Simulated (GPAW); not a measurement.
## Sr2HN (R-3m): G0W0 on several meshes in GPAW

Aim: the GW shift of Sr2HN (R-3m) against the k mesh.

Main program and level: GPAW 26.7.0; LDA and many-body steps on it, plane waves.

This is a report of a sequence of runs, with most program output left out.

## Step 1: Set-up

The structure is trigonal, space group R-3m (No. 166). The conventional cell has a = 3.813 Å, b = 3.813 Å, c = 18.907 Å, α = 90.00°, β = 90.00°, γ = 120.00°. Nearest to Sr lie 3 N at 2.59 Å and 3 H at 2.84 Å. Nearest to H lie 6 Sr at 2.84 Å. Nearest to N lie 6 Sr at 2.59 Å. Farther neighbours and most contacts between anions are not listed.

Structure file:

```
Sr H N
1.0
     1.90675    1.10086    6.30226
    -1.90675    1.10086    6.30226
     0.00000   -2.20172    6.30226
Sr H N
2 1 1
Direct
  0.76126 0.76126 0.76126
  0.23874 0.23874 0.23874
  0.00000 0.00000 0.00000
  0.50000 0.50000 0.50000
```

The cell and positions are those that the Materials Project relaxed with its own functionals (PBE, PBE+U or r2SCAN), kept fixed.

## Step 2: Empty states on the mesh, 4×4×4 mesh, 277 bands

This step: GPAW 26.7.0; DFT, LDA, plane waves, PAW.

The sums over transitions need many empty states on a uniform mesh; this step solves for them.

run.py

```python
import json
import numpy as np
from gpaw.mpi import world
from gpaw import GPAW

calc = GPAW('gs.gpw').fixed_density(kpts={'size': (4, 4, 4), 'gamma': True},
    parallel={'domain': 1, 'band': 1},
    txt='nscf.txt')
calc.diagonalize_full_hamiltonian(nbands=277)
calc.write('full.gpw', mode='all')
res = {}
kpts = calc.get_ibz_k_points()
res['kpts'] = kpts
res['eigenvalues'] = [calc.get_eigenvalues(kpt=k) for k in range(len(kpts))]
res['n_electrons'] = calc.get_number_of_electrons()

if world.rank == 0:
    with open('result.json', 'w') as f:
        json.dump(res, f, default=lambda x: x.tolist())
```

On the command line:

```
$ mpirun -n 4 gpaw python run.py
```

Elapsed: 85 s, on 4 MPI ranks of Arm Neoverse V2, shared host; peak memory 3.2 GiB; 5.7 min of CPU time.

This step gave:

```
gap                                                           : 1.713 eV
k of the valence top                                          : 0.5, 0, 0
k of the conduction bottom                                    : 0.5, 0, 0
least direct gap                                              : 1.713 eV
k points computed                                             : 13
lowest point of the top converged band, above the valence top : 118.2995 eV
```

On this mesh the gap is 1.713 eV.

## Step 3: 4×4×4

G0W0 replaces the xc potential by the self-energy, built once from these orbitals. Only a window of levels is corrected, while the sums run over the empty bands that the input names.

This step: G0W0 on LDA, plane waves, PAW.

run.py

```python
import json
import numpy as np
from gpaw.mpi import world
from gpaw.response.g0w0 import G0W0

gw = G0W0('full.gpw',
    filename='gw',
    kpts=[0, 6],
    bands=(11, 15),
    ecut=39,
    nbands=43,
    integrate_gamma='WS',
    ppa=True)
gw.calculate()
res = {mode: {k: v for k, v in r.items() if k != 'sigma_eskwn'}
       for mode, r in gw.all_results.items()}

if world.rank == 0:
    with open('result.json', 'w') as f:
        json.dump(res, f, default=lambda x: x.tolist())
```

On the command line:

```
$ mpirun -n 4 gpaw python run.py
```

Elapsed: 57 s, on 4 MPI ranks; peak memory 2.2 GiB.

This step gave:

* G0W0 gap on the points computed: 2.247 eV
* least direct G0W0 gap on the computed points: 2.247 eV
* Z at the valence top: 0.7699
* Z at the conduction bottom: 0.8250
* starting gap on the mesh: 1.713 eV
* k of the valence top: 0.5, 0, 0
* k of the conduction bottom: 0.5, 0, 0

The gap on the mesh goes from 1.71 eV to 2.25 eV, a correction of +0.53 eV.

## Step 4: Empty states on the mesh, 6×6×6 mesh, 53 bands

This step: DFT, LDA, plane waves, PAW.

run.py

```python
import json
import numpy as np
from gpaw.mpi import world
from gpaw import GPAW

calc = GPAW('gs.gpw').fixed_density(kpts={'size': (6, 6, 6), 'gamma': True},
    nbands=61,
    convergence={'bands': 53},
    txt='nscf.txt')
calc.write('full.gpw', mode='all')
res = {}
kpts = calc.get_ibz_k_points()
res['kpts'] = kpts
res['eigenvalues'] = [calc.get_eigenvalues(kpt=k) for k in range(len(kpts))]
res['n_electrons'] = calc.get_number_of_electrons()

if world.rank == 0:
    with open('result.json', 'w') as f:
        json.dump(res, f, default=lambda x: x.tolist())
```

On the command line:

```
$ mpirun -n 4 gpaw python run.py
```

Run time: 45 s. Hardware: 4 MPI ranks; peak memory 1.1 GiB; 3 min of CPU time.

Numbers from this step:

```
gap                                                           : 1.713 eV
k of the valence top                                          : 0.5, 0, 0
k of the conduction bottom                                    : 0.5, 0, 0
least direct gap                                              : 1.713 eV
k points computed                                             : 32
lowest point of the top converged band, above the valence top : 28.59 eV
```

On this mesh the gap is 1.713 eV.

## Step 5: 6×6×6

This step: G0W0 on LDA, plane waves, PAW.

run.py

```python
import json
import numpy as np
from gpaw.mpi import world
from gpaw.response.g0w0 import G0W0

gw = G0W0('full.gpw',
    filename='gw',
    kpts=[0, 19],
    bands=(11, 15),
    ecut=39,
    nbands=43,
    integrate_gamma='WS',
    ppa=True)
gw.calculate()
res = {mode: {k: v for k, v in r.items() if k != 'sigma_eskwn'}
       for mode, r in gw.all_results.items()}

if world.rank == 0:
    with open('result.json', 'w') as f:
        json.dump(res, f, default=lambda x: x.tolist())
```

On the command line:

```
$ mpirun -n 4 gpaw python run.py
```

Elapsed: 7 min, on 4 MPI ranks; peak memory 4.1 GiB.

This step gave:

```yaml
g0w0_gap_on_the_points_computed: 2.245 eV
least_direct_g0w0_gap_on_the_computed_points: 2.245 eV
z_at_the_valence_top: 0.7698
z_at_the_conduction_bottom: 0.8253
starting_gap_on_the_mesh: 1.713 eV
k_of_the_valence_top: 0.5, 0, 0
k_of_the_conduction_bottom: 0.5, 0, 0
```

Against G0W0 in GPAW (4×4×4 mesh, 43 bands, screening to 39 eV, Godby-Needs plasmon pole), the gap moves by −0.002 eV.

## Step 6: Side by side

Times are wall times on 4 MPI ranks of Arm Neoverse V2, shared host, good to a factor of about two.

| run | mesh | bands | screening cutoff (eV) | DFT gap (eV) | gap on the mesh (eV) | direct (eV) | time |
| --- | --- | --- | --- | --- | --- | --- | --- |
| 4×4×4 | 4×4×4 | 43 | 39 | 1.713 | 2.247 | 2.247 | 57 s |
| 6×6×6 | 6×6×6 | 43 | 39 | 1.713 | 2.245 | 2.245 | 7 min |

## Step 7: What came out

* 4×4×4: 2.247 eV
* 6×6×6: 2.245 eV
* known limits: not at the basis limit; no spin-orbit coupling

6×6×6: −0.002 eV against 4×4×4. Bands and cutoff are finite, so the gap is not at the basis limit. The miss can reach some tenths of an eV and take either sign; the mesh is an error of its own. These stock PAW sets were not made for GW. In the G0W0 runs levels were corrected at 2 k points alone, so a gap called «on the mesh» is the least over those, and an edge elsewhere would be missed. Mesh or cutoff lie under what a gap needs, so these runs test behaviour and cost; their gaps are not to be quoted. The many-body steps are scalar-relativistic: spin-orbit coupling is not in them.

[Paths, hosts, dates, memory and timing lines, banners, echoed tables and standing remarks are left out of the program output.]

[Logs are printed without paths, hosts, clocks, repeated set-up lines and the standing remarks that a program may print on its own settings, such as how far it seeks lower states.]

[Runs of the session that timed out or met a known fault of the program may be left out.]

[Hosts, paths, dates, database ids (printed as entryN), source tags and the programs' standing remarks are cut or masked in the printed files.]
